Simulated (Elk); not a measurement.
# NaTiS2: cost and accuracy of the k mesh, part 2 of 2

Wanted: the cheapest choice of the k mesh that holds the magnetic results of NaTiS2.

Elk 11.2.3 (patched build); LDA (Perdew-Wang) with U = 2.40 eV on Ti d; all-electron APW+lo, Dirac cores, scalar-relativistic bands.

So far, largest spin moment in the muffin-tin sphere (μB): step 2 (rung 1 (mesh 2×2×2), start ferro +) 0.682; step 3 (k-mesh 4×4×4) 0.294.

### Step 4. Rung 3 (mesh 4×4×4), start ferro +

elk.in reads:

```
tasks
  0

xctype
  3

rgkmax
  7.0

nempty
  12

swidth
  0.0005

reducebf
  0.6

epsengy
  1e-05

maxscl
  100

lmaxi
  3

spincore
  .true.

nrmtscf
  0.5

spinpol
  .true.

sppath
  './'

avec
  3.27772996316 1.89239827655 12.96352121493
  -3.27772996316 1.89239827655 12.96352121493
  0.00000000000 -3.78479655309 12.96352121493

atoms
  3
  'Na.in'
  1
  0.5000000000 0.5000000000 0.5000000000   0.000000 0.000000 0.000000
  'Ti.in'
  1
  0.0000000000 0.0000000000 0.0000000000   0.000000 0.000000 -0.150000
  'S.in'
  2
  0.2740000000 0.2740000000 0.2740000000   0.000000 0.000000 0.000000
  0.7260000000 0.7260000000 0.7260000000   0.000000 0.000000 0.000000

ngridk
  4 4 4

dft+u
  1 1
  2 2 0.088198 0.000000
```

Command:

```sh
$ OMP_NUM_THREADS=2 elk
```

Numbers of over 12 decimals in the logs are rounded to 6 here.

What it wrote:

```text
Warning(gndstate): forces or DFT+U at lmaxo under 8 : 6
  [figures from our tests cut]: type lmaxo 8 and lmaxapw 10

--- INFO.OUT ---
┌─────────────────────────┐
│ Elk code version 11.2.3 │
└─────────────────────────┘

All units are atomic (Hartree, Bohr, etc.)

┌─────────────────────────────────────────────────┐
│ Ground-state run starting from atomic densities │
└─────────────────────────────────────────────────┘

Lattice vectors :
   3.277729963       1.892398277       12.96352121
  -3.277729963       1.892398277       12.96352121
[...]
error                       :   0.1326344278E-02

Moments :
 interstitial                :   0.8527599673E-01
 muffin-tins
  species : 1 (Na)
   atom 1                    :   0.1943675156E-03
  species : 2 (Ti)
   atom 1                    :   0.2941879470
  species : 3 (S)
   atom 1                    :  -0.2277433972E-02
   atom 2                    :  -0.2277433972E-02
 total in muffin-tins        :   0.2898274466
 total moment                :   0.3751034433

┌──────────────────────────────┐
│ Self-consistent loop stopped │
└──────────────────────────────┘

Warning : forces or DFT+U at lmaxo under 8 : 6

Wrote STATE.OUT

[key lines of the parts left out:]
total energy                :     -1809.8437984675
```

The job ended after 44 s (2 threads of AMD EPYC 9R14 (Zen 4), shared host; peak memory 0.12 GiB).

Numbers from this step:

- magnetization: 0.3751 μB
- final state: ferromagnetic
- largest moment: 0.2942 μB

The largest moment is that of rung 2, at 0.98 times its CPU time.

### Step 5. Rung 4 (mesh 6×6×6), start ferro +

Changes to elk.in since step 4:

```diff
@@ -58,3 +58,3 @@
 ngridk
-  4 4 4
+  6 6 6
```

Command:

```sh
$ OMP_NUM_THREADS=2 elk
```

What it wrote:

```text
Warning(gndstate): forces or DFT+U at lmaxo under 8 : 6
  [figures from our tests cut]: type lmaxo 8 and lmaxapw 10

--- INFO.OUT ---
┌─────────────────────────┐
│ Elk code version 11.2.3 │
└─────────────────────────┘

All units are atomic (Hartree, Bohr, etc.)

┌─────────────────────────────────────────────────┐
│ Ground-state run starting from atomic densities │
└─────────────────────────────────────────────────┘

Lattice vectors :
   3.277729963       1.892398277       12.96352121
  -3.277729963       1.892398277       12.96352121
[...]
error                       :   0.1350147942E-02

Moments :
 interstitial                :   0.1930835922
 muffin-tins
  species : 1 (Na)
   atom 1                    :   0.3554026486E-02
  species : 2 (Ti)
   atom 1                    :   0.5751366315
  species : 3 (S)
   atom 1                    :   0.4306839873E-02
   atom 2                    :   0.4306839873E-02
 total in muffin-tins        :   0.5873043378
 total moment                :   0.7803879300

┌──────────────────────────────┐
│ Self-consistent loop stopped │
└──────────────────────────────┘

Warning : forces or DFT+U at lmaxo under 8 : 6

Wrote STATE.OUT

[key lines of the parts left out:]
total energy                :     -1809.8424879442
```

It took 3.3 min on 2 threads; peak memory 0.13 GiB; 6.2 min of CPU time.

Numbers from this step:

```
magnetization  : 0.7804 μB
final state    : ferromagnetic
largest moment : 0.5751 μB
```

The largest moment moves by +0.28 μB from rung 3, at 5.0 times its CPU time.

### Step 6. Rung 5 (mesh 8×8×8), start ferro +

Changes to elk.in since step 5:

```diff
@@ -58,3 +58,3 @@
 ngridk
-  6 6 6
+  8 8 8
```

Command:

```sh
$ OMP_NUM_THREADS=2 elk
```

What it wrote:

```text
Warning(gndstate): forces or DFT+U at lmaxo under 8 : 6
  [figures from our tests cut]: type lmaxo 8 and lmaxapw 10

--- INFO.OUT ---
┌─────────────────────────┐
│ Elk code version 11.2.3 │
└─────────────────────────┘

All units are atomic (Hartree, Bohr, etc.)

┌─────────────────────────────────────────────────┐
│ Ground-state run starting from atomic densities │
└─────────────────────────────────────────────────┘

Lattice vectors :
   3.277729963       1.892398277       12.96352121
  -3.277729963       1.892398277       12.96352121
[...]
error                       :   0.1352287727E-02

Moments :
 interstitial                :   0.2345913132
 muffin-tins
  species : 1 (Na)
   atom 1                    :   0.6878278536E-02
  species : 2 (Ti)
   atom 1                    :   0.6440041387
  species : 3 (S)
   atom 1                    :   0.4926275104E-02
   atom 2                    :   0.4926275104E-02
 total in muffin-tins        :   0.6607349674
 total moment                :   0.8953262806

┌──────────────────────────────┐
│ Self-consistent loop stopped │
└──────────────────────────────┘

Warning : forces or DFT+U at lmaxo under 8 : 6

Wrote STATE.OUT

[key lines of the parts left out:]
total energy                :     -1809.8424174563
```

Run time: 4.2 min. Hardware: 2 threads; peak memory 0.16 GiB; 8.1 min of CPU time.

This step gave:

```
magnetization  : 0.8953 μB
final state    : ferromagnetic
largest moment : 0.6440 μB
```

The largest moment moves by +0.07 μB from rung 4, at 1.3 times its CPU time.

### Step 7. The rungs together

Ladder, by row:

| rung | mesh | state from the first start | moment, first (μB) | CPU time (s) |
| --- | --- | --- | --- | --- |
| 1 | 2x2x2 | ferromagnetic | 0.6817 | 70.4 |
| 2 | 4x4x4 | ferromagnetic | 0.2942 | 76.55 |
| 3 | 4x4x4 | ferromagnetic | 0.2942 | 74.66 |
| 4 | 6x6x6 | ferromagnetic | 0.5751 | 371.1 |
| 5 | 8x8x8 | ferromagnetic | 0.644 | 484.3 |

### Step 8. Summary of results

* range of the moment in the table, first start: 0.294 to 0.682 μB
* range of CPU time: 70 s to 8.1 min

**Reading.** Only the last rung can serve as the reference, and the rung before it is still 0.069 μB away, so convergence is not shown. Rungs 2 and 3 have the same input, so their agreement tests nothing. Only the parallel start was run, so no other order was compared. The net moment is no whole number, as in a metal, where a U can create or inflate moments that the crystal lacks. Under a U a part-filled d shell can order its orbitals; no such lower state was searched for, and the cell's symmetry can forbid it.

[Logs and program files are shortened in this print: banners, set-up blocks, solver, clock and traceback lines can be left out without a mark of their own.]

[Logs are printed without paths, hosts, clocks, repeated set-up lines and the standing remarks that a program may print on its own settings, such as how far it seeks lower states.]

[Hosts, paths, dates, database ids (printed as entryN), source tags and the programs' standing remarks are cut or masked in the printed files.]

[Where a cell is said to come from a database of computed structures, the database is the Materials Project.]
